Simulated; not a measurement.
## BaLiF3 (Pm-3m):V_F, thermodynamic levels from a 40-atom cell

Aim: at which Fermi levels does V_F in BaLiF3 (Pm-3m) change its charge? The model is a cell of 40 host atoms with 1 F taken out.

Method: place-levels on PBEsol runs: charge-transition levels and formation energies with image-charge correction and potential alignment at the atomic sites; PAW set soft_1.

## Step 1: The structure

The cell holds 39 atoms: 8 Ba, 8 Li and 23 F. Cell: a = 7.917 Å, b = 7.917 Å, c = 7.917 Å, α = 90.0°, β = 90.0°, γ = 90.0°. It derives from BaLiF3 (space group Pm-3m). Nearest the centre at fractional (0.250, 0.500, 0.250): Li12 at 1.98 Å, Li2 at 1.98 Å, F13 at 2.80 Å, F14 at 2.80 Å, F32 at 2.80 Å, F18 at 2.80 Å, F9 at 2.80 Å, F3 at 2.80 Å.

As a file:

```xyz
39
Lattice="7.9171 0.0000 0.0000 0.0000 7.9171 0.0000 0.0000 0.0000 7.9171" Properties=species:S:1:pos:R:3 pbc="T T T"
Ba    0.0000    0.0000    0.0000
Li    1.9793    1.9793    1.9793
F     0.0000    1.9793    1.9793
F     1.9793    1.9793    0.0000
F     1.9793    0.0000    1.9793
Ba    0.0000    0.0000    3.9585
Li    1.9793    1.9793    5.9378
F     0.0000    1.9793    5.9378
F     1.9793    1.9793    3.9585
F     1.9793    0.0000    5.9378
Ba    0.0000    3.9585    0.0000
Li    1.9793    5.9378    1.9793
F     0.0000    5.9378    1.9793
F     1.9793    5.9378    0.0000
Ba    0.0000    3.9585    3.9585
Li    1.9793    5.9378    5.9378
F     0.0000    5.9378    5.9378
F     1.9793    5.9378    3.9585
F     1.9793    3.9585    5.9378
Ba    3.9585    0.0000    0.0000
Li    5.9378    1.9793    1.9793
F     3.9585    1.9793    1.9793
F     5.9378    1.9793    0.0000
F     5.9378    0.0000    1.9793
Ba    3.9585    0.0000    3.9585
Li    5.9378    1.9793    5.9378
F     3.9585    1.9793    5.9378
F     5.9378    1.9793    3.9585
F     5.9378    0.0000    5.9378
Ba    3.9585    3.9585    0.0000
Li    5.9378    5.9378    1.9793
F     3.9585    5.9378    1.9793
F     5.9378    5.9378    0.0000
F     5.9378    3.9585    1.9793
Ba    3.9585    3.9585    3.9585
Li    5.9378    5.9378    5.9378
F     3.9585    5.9378    5.9378
F     5.9378    5.9378    3.9585
F     5.9378    3.9585    5.9378
```

Screening for the image-charge correction: ε∞ = 2.68, ε0 = 15.74, from a response run on this crystal (DFPT, PBEsol) at that run's own cell.

The cell's shortest repeat is 7.9 Å.

## Step 2: The runs of each charge state

Levels follow from differences of total energies between charge states, each relaxed by itself.

The atoms start from small random displacements, which break the site symmetry. Forces are taken at the zone centre alone. The cell holds 1 electron more than the neutral one, with a uniform background that keeps it neutral on the whole.

The sampling was tested on the host first: at the k-points planned (1x1x1 Gamma-centred) its energy lies 0.010 eV an atom from the dense-mesh value, under the bound of 0.02 eV set for this test; that bounds the host's error, not the defect's.

One of the inputs; charge, spin and start change from state to state.

Contents of qm1.relax/input.yaml:

```yaml
crystal:
  lattice:
    - [3.95853372, 0.0, 0.0]
    - [0.0, 3.95853372, 0.0]
    - [0.0, 0.0, 3.95853372]
  atoms:
    - { symbol: Ba, position: [0.0, 0.0, 0.0] }
    - { symbol: Li, position: [0.5, 0.5, 0.5] }
    - { symbol: F, position: [0.0, 0.5, 0.5] }
    - { symbol: F, position: [0.5, 0.5, 0.0] }
    - { symbol: F, position: [0.5, 0.0, 0.5] }
  supercell: [2, 2, 2]
  defects: [{ vacancy: 14 }]
total_charge: -1
basis:
  ecutwfc: 420
  xc_grid: 2
hamiltonian:
  xc: pbesol
  pseudopotentials: { kind: paw, paw: { folder: soft_1 }, xc_functional: pbe }
kpoints:
  mp_grid: { grid: [1, 1, 1] }
scf:
  occupations: { method: fixed }
  max_iter: 60
output:
  forces: true
  charged_corrections: { epsilon: 2.68, static_epsilon: 15.74 }
relax:
  f_tol: 0.03
  max_steps: 80
  random_displacement: { seed: 2829 }
checkpoint:
  write: "../qm1.relax.run"
  compress: false
  write_wavefunctions: true
  write_every: 100000
```

On the command line:

```console
dft run input.yaml --threads 4 --pin off --max-ram 15073MiB --backend cpu --events-out ev --progress --plain --runs-dir out
```

The run of this state that the levels use, under PBEsol:

Contents of qm1.point/input.yaml:

```yaml
crystal:
  checkpoint: "../qm1.relax.run"
  host: checkpoint
total_charge: -1
basis:
  ecutwfc: 420
  xc_grid: 2
hamiltonian:
  xc: pbesol
  pseudopotentials: { kind: paw, paw: { folder: soft_1 }, xc_functional: pbe }
kpoints:
  mp_grid: { grid: [1, 1, 1] }
scf:
  occupations: { method: fixed }
  max_iter: 60
output:
  forces: true
  eigenvalues: true
  charged_corrections:
    epsilon: 2.68
    static_epsilon: 15.74
    defect_position: [0.25, 0.5, 0.25]
  eigenstates: { localisation: true }
  populations: true
  band_densities: [{ bands: [v1, v1] }, { bands: [c1, c1] }]
  write_density: true
  write_potential: true
  volumetric_format: npy
checkpoint:
  read: "../qm1.relax.run"
  write: "../qm1.point.run"
  compress: false
  write_wavefunctions: false
  write_every: 100000
```

Relaxations under PBEsol at the zone centre alone; times on 4 threads of Arm Neoverse V1, shared host:

| charge | moment (μB) | occupations | outcome | steps | largest displacement against the far atoms (Å) | time |
| --- | --- | --- | --- | --- | --- | --- |
| −1 | 0 | fixed | converged | 5 | 0.05 | 12 s |
| 0 | 1 | fixed | converged | 5 | 0.07 | 21 s |
| +1 | 0 | fixed | converged | 5 | 0.15 | 12 s |
| −1 | 2 | fixed | converged | 5 | 0.08 | 21 s |

Single points under PBEsol at the zone centre alone; times on 4 threads of Arm Neoverse V1, shared host:

| charge | moment (μB) | occupations | outcome | time |
| --- | --- | --- | --- | --- |
| −1 | 0 | fixed | converged | 2.2 s |
| 0 | 1 | fixed | converged | 8.2 s |
| +1 | 0 | fixed | converged | 2.4 s |
| −1 | 2 | fixed | converged | 8.2 s |

Distances (Å) from the ideal centre to the nearest atoms after relaxation with PBEsol:

| charge | moment (μB) | 1. | 2. | 3. | 4. | 5. | 6. |
| --- | --- | --- | --- | --- | --- | --- | --- |
| −1 | 0 | Li 1.95 | Li 1.96 | Ba 2.77 | Ba 2.77 | Ba 2.78 | Ba 2.79 |
| −1 | 2 | Li 2.05 | Li 2.06 | F 2.77 | F 2.78 | F 2.78 | F 2.78 |
| 0 | 1 | Li 2.04 | Li 2.06 | F 2.77 | F 2.77 | F 2.78 | F 2.78 |
| +1 | 0 | Li 2.13 | Li 2.14 | F 2.65 | F 2.65 | F 2.66 | F 2.66 |

## Step 3: Placing the levels, PBEsol, the zone centre alone

A charged cell interacts with its images and the background, and its potential has another zero than the host's. place-levels removes the first by a point-charge model, screened by the static dielectric constant since the ions have relaxed around the charge, and the second by comparing potentials at atoms far from the defect.

The host is a run of the defect-free crystal in the same cutoffs, grids and k-points, so that basis and sampling errors cancel in part in the differences. The host is run in a cell of 5 atoms on a matching mesh. Its band edges are searched through the zone by a band path, so the gap is smaller than, or equal to, that on the mesh. Chemical potentials are energies per atom of F (F2 molecule), run with the same functional and cutoff.

Contents of levels.point.yaml:

```yaml
host:
  run: host.point.run
states: [qm1.point.run, q0_M1.point.run, qp1.point.run, qm1_M2.point.run]
geometry_from:
  qm1.point.run: qm1.relax.run
  q0_M1.point.run: q0_M1.relax.run
  qp1.point.run: qp1.relax.run
  qm1_M2.point.run: qm1_M2.relax.run
chemical_potentials:
  F:
    energy: -797.650638
    dataset: "<sha256 of the dataset>"
epsilon: 2.68
static_epsilon: 15.74
vertical:
  - { from: qm1.point.run, to: qm1.point_neutral.run }
  - { from: qp1.point.run, to: qp1.point_neutral.run }
  - { from: qm1_M2.point.run, to: qm1_M2.point_neutral.run }
```

On the command line:

```console
dft place-levels levels.point.yaml -- --threads 4 --pin off --max-ram 15073MiB
```

Numbers of over 12 decimals in the logs are rounded to 6 here.

Output:

```text
[... repeated set-up lines and file paths are left out, and long positions are rounded to six places ...]
(+1/0) 5.483 eV above the valence edge, 1.115 eV under the conduction edge
(0/-1) 6.213 eV above the valence edge, 0.385 eV under the conduction edge
formation energy of charge +1: +0.761 eV with the Fermi level at the valence edge
formation energy of charge 0: +6.243 eV with the Fermi level at the valence edge
formation energy of charge -1: +12.456 eV with the Fermi level at the valence edge
vertical -1 to 0: no energy, since no alignment is typed
  the change from vertical[0].from (qm1.point.run) to vertical[0].to (qm1.point_neutral.run): by its potential at epsilon 2.68 it stands at 0.248 0.500 0.249, with an rms radius of about 2.9 Å (1.9 1.0 1.9 Å across the planes of the cell's vectors); [...]
vertical +1 to 0: no energy, since no alignment is typed
  the change from vertical[1].from (qp1.point.run) to vertical[1].to (qp1.point_neutral.run): by its potential at epsilon 2.68 it stands at 0.248 0.500 0.250, with an rms radius of about 2.7 Å (1.7 1.2 1.7 Å across the planes of the cell's vectors); [...]
vertical -1 to 0: no energy, since no alignment is typed
  the change from vertical[2].from (qm1_M2.point.run) to vertical[2].to (qm1_M2.point_neutral.run): by its potential at epsilon 2.68 it is spread over the cell along a vector, with an rms radius of about 6.4 Å (3.8 3.4 3.8 Å across the planes of the cell's [...]
  edges by pbesol, gap 6.597 eV; the host is sampled to repeats of 7.92 Å
  the defect's cells are sampled to repeats of 7.92 Å, like sampling
  charge +1: -67016.8808 eV with its correction of -0.038 eV, at epsilon 15.74, aligned at sites: -0.2018 eV, mean over 25 atomic sites at or beyond 3.96 Å from the defect at [0.2500, 0.5000, 0.2500], with +0.000000 for the charge's moments and without [...]
  charge 0: +0.000 eV for its dipole among its images, +0.000 omitted
  charge -1: -66995.0564 eV with its correction of +0.349 eV, at epsilon 15.74, aligned at sites: -0.1850 eV, mean over 25 atomic sites at or beyond 3.96 Å from the defect at [0.2500, 0.5000, 0.2500], with +0.000000 for the charge's moments and without [...]
  charge -1: states[3] (qm1_M2.point.run) stands 0.486 eV higher, with a moment of 2.00 μB against 0.00
  of states[2] (qp1.point.run): it parts from the run at its places by a charge that spreads by about 1.7 Å along one vector (1.4 Å or more is wide), by its potential at epsilon 2.68, taken for that of held ions (one typed too small widens it), where the cell [...]
  of states[1] (q0_M1.point.run): its only k-point is the zone centre, where a defect's energies can be off by tenths of an eV or more: see "From the zone centre to a mesh" in the quickstart
  of states[0] (qm1.point.run): it parts from the run at its places by a charge that spreads by about 1.9 Å along one vector (1.4 Å or more is wide), by its potential at epsilon 2.68, taken for that of held ions (one typed too small widens it), where the cell [...]
  of states[3] (qm1_M2.point.run): it parts from the run at its places by a charge that spreads by about 3.8 Å along one vector (1.4 Å or more is wide), by its potential at epsilon 2.68, taken for that of held ions (one typed too small widens it), where the [...]
  of vertical[0].from (qm1.point.run): its only k-point is the zone centre, where a defect's energies can be off by tenths of an eV or more: see "From the zone centre to a mesh" in the quickstart; [...]
  of vertical[0].to (qm1.point_neutral.run): its only k-point is the zone centre, where a defect's energies can be off by tenths of an eV or more: see "From the zone centre to a mesh" in the quickstart; [...]
  of vertical[1].from (qp1.point.run): its only k-point is the zone centre, where a defect's energies can be off by tenths of an eV or more: see "From the zone centre to a mesh" in the quickstart; [...]
  of vertical[1].to (qp1.point_neutral.run): its only k-point is the zone centre, where a defect's energies can be off by tenths of an eV or more: see "From the zone centre to a mesh" in the quickstart; [...]
  of vertical[2].from (qm1_M2.point.run): its only k-point is the zone centre, where a defect's energies can be off by tenths of an eV or more: see "From the zone centre to a mesh" in the quickstart; [...]
  of vertical[2].to (qm1_M2.point_neutral.run): its only k-point is the zone centre, where a defect's energies can be off by tenths of an eV or more: see "From the zone centre to a mesh" in the quickstart
```

Wall time 0.37 s (4 threads of Arm Neoverse V1, shared host).

Under PBEsol the gap is 6.60 eV, (+1/0) 5.48, (0/−1) 6.21 eV.

Levels between the charges placed, in eV above the valence top:

|  | gap (eV) | (+1/0) | (0/−1) |
| --- | --- | --- | --- |
| PBEsol | 6.60 | 5.48 | 6.21 |

Corrections by state:

| charge | moment (μB) | image terms and alignment (eV) | band filling (eV) | ε used | over the lowest of its charge, as the program ranks them, band filling apart (eV) |
| --- | --- | --- | --- | --- | --- |
| +1 | 0.0 | -0.038 | - | 15.74 | 0.000 |
| 0 | 1.0 | 0.000 | - | - | 0.000 |
| −1 | 0.0 | 0.349 | - | 15.74 | 0.000 |
| −1 | 2.0 | 0.348 | - | 15.74 | 0.486 |

The charged structures listed were also run neutral, and place-levels reads from each pair, by the potential or the spins, how wide the charge is by which they differ; that can be the carrier of either run.

| charge | rms radius (Å) | spread where it is widest against the cell (Å) | wide from (Å) | reading |
| --- | --- | --- | --- | --- |
| +1 | 2.7 | 1.67 | 1.37 | wide |
| −1 | 2.9 | 1.89 | 1.37 | wide |

The neutral runs of these pairs need not share the spin of the lowest neutral state, and very wide values only mean spread over the cell.

From the program's caveats on the states, each cut to its opening words:

- charge +1: it parts from the run at its places by a charge that spreads by about 1.7 Å along one vector (1.4 Å or more is wide), by its potential at epsilon 2.68, taken [...]
- charge +1, 0 (1 μB), −1, −1 (2 μB): its only k-point is the zone centre, where a defect's energies can be off by tenths of an eV or more
- charge +1: its alignment with the host at atomic sites is doubtful: the mean over the far sites moves by +0.0849 eV from their farther parts to their nearer, more than [...]
- charge +1: its displacements don't fall off away from the defect: farther atoms stand 0.045 Å off the host's places
- charge −1: it parts from the run at its places by a charge that spreads by about 1.9 Å along one vector (1.4 Å or more is wide), by its potential at epsilon 2.68, taken [...]
- charge −1: its alignment with the host at atomic sites is doubtful: the mean over the far sites moves by -0.0845 eV from their farther parts to their nearer, more than [...]
- charge −1: its displacements don't fall off away from the defect: farther atoms stand 0.026 Å off the host's places
- charge −1 (2 μB): it parts from the run at its places by a charge that spreads by about 3.8 Å along one vector (1.4 Å or more is wide), by its potential at epsilon 2.68, taken [...]
- charge −1 (2 μB): its alignment with the host at atomic sites is doubtful: the mean over the far sites moves by -0.0551 eV from their farther parts to their nearer, more than [...]
- charge −1 (2 μB): its moments are held at its close (magnetization.spin_locking), by a field of 0.057 eV a Bohr magneton, and its energy and levels are of the state that this [...]
- charge −1 (2 μB): flagged: stability check not made

Chemical potentials of the elements' reference phases, run alike. Formation energy by charge state (elemental references; gap 6.60 eV):

| charge | at valence top (eV) | at conduction bottom (eV) | correction included (eV) |
| --- | --- | --- | --- |
| +1 | 0.76 | 7.36 | -0.04 |
| 0 | 6.24 | 6.24 | 0.00 |
| −1 | 12.46 | 5.86 | 0.35 |

```json
{"Fermi level (eV)": "0.00", "lowest formation energy (eV)": "0.76"}
{"Fermi level (eV)": "0.60", "lowest formation energy (eV)": "1.36"}
{"Fermi level (eV)": "1.20", "lowest formation energy (eV)": "1.96"}
{"Fermi level (eV)": "1.80", "lowest formation energy (eV)": "2.56"}
{"Fermi level (eV)": "2.40", "lowest formation energy (eV)": "3.16"}
{"Fermi level (eV)": "3.00", "lowest formation energy (eV)": "3.76"}
{"Fermi level (eV)": "3.60", "lowest formation energy (eV)": "4.36"}
{"Fermi level (eV)": "4.20", "lowest formation energy (eV)": "4.96"}
{"Fermi level (eV)": "4.80", "lowest formation energy (eV)": "5.56"}
{"Fermi level (eV)": "5.40", "lowest formation energy (eV)": "6.16"}
{"Fermi level (eV)": "6.00", "lowest formation energy (eV)": "6.24"}
{"Fermi level (eV)": "6.60", "lowest formation energy (eV)": "5.86"}
```

## Step 4: Levels against the band edges, PBEsol, cutoff 200

Contents of qm1.s0/input.yaml:

```yaml
crystal:
  checkpoint: "../qm1.relax.run"
  host: checkpoint
total_charge: -1
basis:
  ecutwfc: 200
  xc_grid: 2
hamiltonian:
  xc: pbesol
  pseudopotentials: { kind: paw, paw: { folder: soft_1 }, xc_functional: pbe }
kpoints:
  mp_grid: { grid: [1, 1, 1] }
scf:
  occupations: { method: fixed }
  max_iter: 60
output:
  forces: true
  eigenvalues: true
  charged_corrections:
    epsilon: 2.68
    static_epsilon: 15.74
    defect_position: [0.25, 0.5, 0.25]
checkpoint:
  write: "../qm1.s0.run"
  compress: false
  write_wavefunctions: false
  write_every: 100000
```

Run time: 1.9 s. Hardware: 4 threads; peak memory 0.39 GiB; 6 s of CPU time.

Contents of levels.s0.yaml:

```yaml
host:
  run: host.s0.run
states: [qm1.s0.run, q0_M1.s0.run, qp1.s0.run, qm1_M2.s0.run]
geometry_from:
  qm1.s0.run: qm1.relax.run
  q0_M1.s0.run: q0_M1.relax.run
  qp1.s0.run: qp1.relax.run
  qm1_M2.s0.run: qm1_M2.relax.run
```

On the command line:

```console
dft place-levels levels.s0.yaml -- --threads 4 --pin off --max-ram 15073MiB
```

Output:

```text
(+1/0) 5.781 eV above the valence edge, 0.925 eV under the conduction edge
(0/-1) 6.357 eV above the valence edge, 0.349 eV under the conduction edge
  edges by pbesol, gap 6.706 eV; the host is sampled to repeats of 7.92 Å
[... the lines on each state left out ...]
```

Run time: 0.2 s. Hardware: 4 threads.

Under PBEsol the gap is 6.71 eV, (+1/0) 5.78, (0/−1) 6.36 eV; the stage before (PBEsol) gave a gap of 6.60 eV and levels within 0.30 eV of these.

## Step 5: place-levels, PBEsol, cutoff 380

qm1.s1/input.yaml, as its differences from qm1.s0/input.yaml of step 4:

```diff
@@ -5,3 +5,3 @@
 basis:
-  ecutwfc: 200
+  ecutwfc: 380
   xc_grid: 2
@@ -23,3 +23,3 @@
 checkpoint:
-  write: "../qm1.s0.run"
+  write: "../qm1.s1.run"
   compress: false
```

The job ended after 3.5 s (4 threads; peak memory 0.56 GiB; 12 s of CPU time).

Contents of levels.s1.yaml:

```yaml
host:
  run: host.s1.run
states: [qm1.s1.run, q0_M1.s1.run, qp1.s1.run, qm1_M2.s1.run]
geometry_from:
  qm1.s1.run: qm1.relax.run
  q0_M1.s1.run: q0_M1.relax.run
  qp1.s1.run: qp1.relax.run
  qm1_M2.s1.run: qm1_M2.relax.run
```

On the command line:

```console
dft place-levels levels.s1.yaml -- --threads 4 --pin off --max-ram 15073MiB
```

Output:

```text
(+1/0) 5.487 eV above the valence edge, 1.110 eV under the conduction edge
(0/-1) 6.212 eV above the valence edge, 0.385 eV under the conduction edge
  edges by pbesol, gap 6.597 eV; the host is sampled to repeats of 7.92 Å
[... the lines on each state left out ...]
```

The job ended after 0.21 s (4 threads).

Under PBEsol the gap is 6.60 eV, (+1/0) 5.49, (0/−1) 6.21 eV; the stage before (PBEsol) gave a gap of 6.71 eV and levels within 0.29 eV of these.

## Step 6: place-levels, PBEsol, cutoff 460

qm1.s2/input.yaml, as its differences from qm1.s1/input.yaml of step 5:

```diff
@@ -5,3 +5,3 @@
 basis:
-  ecutwfc: 380
+  ecutwfc: 460
   xc_grid: 2
@@ -23,3 +23,3 @@
 checkpoint:
-  write: "../qm1.s1.run"
+  write: "../qm1.s2.run"
   compress: false
```

Elapsed: 4 s, on 4 threads; peak memory 0.65 GiB.

Contents of levels.s2.yaml:

```yaml
host:
  run: host.s2.run
states: [qm1.s2.run, q0_M1.s2.run, qp1.s2.run, qm1_M2.s2.run]
geometry_from:
  qm1.s2.run: qm1.relax.run
  q0_M1.s2.run: q0_M1.relax.run
  qp1.s2.run: qp1.relax.run
  qm1_M2.s2.run: qm1_M2.relax.run
```

On the command line:

```console
dft place-levels levels.s2.yaml -- --threads 4 --pin off --max-ram 15073MiB
```

Output:

```text
(+1/0) 5.482 eV above the valence edge, 1.116 eV under the conduction edge
(0/-1) 6.213 eV above the valence edge, 0.385 eV under the conduction edge
  edges by pbesol, gap 6.597 eV; the host is sampled to repeats of 7.92 Å
[... the lines on each state left out ...]
```

The job ended after 0.2 s (4 threads).

Under PBEsol the gap is 6.60 eV, (+1/0) 5.48, (0/−1) 6.21 eV; the stage before (PBEsol) gave a gap of 6.60 eV and levels within 0.01 eV of these.

(Part 1 of 2 ends here.)

[Logs are printed without paths, hosts, clocks, repeated set-up lines and the standing remarks that a program may print on its own settings, such as how far it seeks lower states.]

[Hosts, paths, dates, database ids (printed as entryN), source tags and the programs' standing remarks are cut or masked in the printed files.]

[Where a table of states has a column of steps, it counts the stored structures, which are thinned; the runs took as many ionic steps or more.]

[A defect's name tells the site on which it was built; relaxed atoms can leave that site.]

[For some hosts the program warned that the k-mesh of the response run may be too coarse for force constants and the static dielectric constant; such warnings are not shown here.]
